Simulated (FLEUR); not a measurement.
# V3Au: energy over the lowest against total spin moment, fitted and tested on a withheld row

System: V3Au, 3 V and 1 Au in the cell, space group Pm-3m. Cell as run: a = 3.964, b = 3.964, c = 3.964 Å, angles 90.0, 90.0, 90.0°, 4 atoms. From the study “E(M) of V3Au”.

Method: PBEsol; all-electron FLAPW, Dirac cores, scalar-relativistic bands (FLEUR MaX-R8.1). Settings shared by all rows: kmax 3.6 1/bohr, hist occupations, smearing width 0.03 eV, 8×8×8 k-mesh.

Results; the value marked ? is withheld:

```
total spin moment (μB a cell)  energy over the lowest (meV a cell)
                            0                                 17.2
                        0.404                                 14.6
                        0.809                                  8.0
                        1.213                                  1.0
                       1.4344                                  0.0
                        1.617                                  0.9
                        2.021                                 18.6
                        2.426                                 55.1
                         2.83                                 96.1
                        3.234                                    ?
```

**Question.** Choose a law, fit it, and give the withheld energy over the lowest (total spin moment = 3.234 μB a cell).

**Law.** Time reversal makes the energy at fixed moment even in the moment, so it is expanded as a Landau series in M². In symbols, E = c0 + c2 M² + c4 M⁴ + c6 M⁶, with energy over the lowest in meV a cell.

**Fit.** Least squares on 9 rows gives c0 = 18.118, c2 = -21.584, c4 = 6.8856 and c6 = -0.37089.

```
total spin moment (μB a cell)  computed    fit  computed − fit
                            0      17.2  18.12           -0.92
                        0.404      14.6  14.78           -0.18
                        0.809       8.0   6.84            1.16
                        1.213       1.0   0.09            0.91
                       1.4344       0.0  -0.37            0.37
                        1.617       0.9   2.13           -1.23
                        2.021      18.6  19.56           -0.96
                        2.426      55.1  53.98            1.12
                         2.83      96.1  96.38           -0.28
```

The fit has a minimum at M = 1.36 μB a cell. Its quadratic term is negative, which makes M = 0 a maximum of the fitted curve.

**Prediction.** At total spin moment = 3.234 μB a cell the law predicts 121.25 meV a cell. The computed value is 138.6 meV a cell, 17.35 above the prediction (14.3 % of it). The row lies beyond the fitted rows, so this is an extrapolation. The miss is 20 times the rms residual of the fit, 0.88.

So the prediction fails: the law follows the fitted rows but not this one.

Wall times in the study that this comes from, which may hold more runs than are used here (FLEUR, SCF, V3Au, 4 atoms, k-mesh 8×8×8), all on 4 MPI ranks of Intel Xeon 6975P-C (Granite Rapids), shared host:

| level | runs | wall time |
| --- | --- | --- |
| PBEsol, LAPW, spin-polarised | 9 | 19 to 45 s each |
| PBEsol, LAPW | 1 | 15 s |

[Logs and program files are shortened in this print: banners, set-up blocks, solver, clock and traceback lines can be left out without a mark of their own.]

[Logs are printed without paths, hosts, clocks, repeated set-up lines and the standing remarks that a program may print on its own settings, such as how far it seeks lower states.]

[Hosts, paths, dates, database ids (printed as entryN), source tags and the programs' standing remarks are cut or masked in the printed files.]

[Where a cell is said to come from a database of computed structures, the database is the Materials Project.]
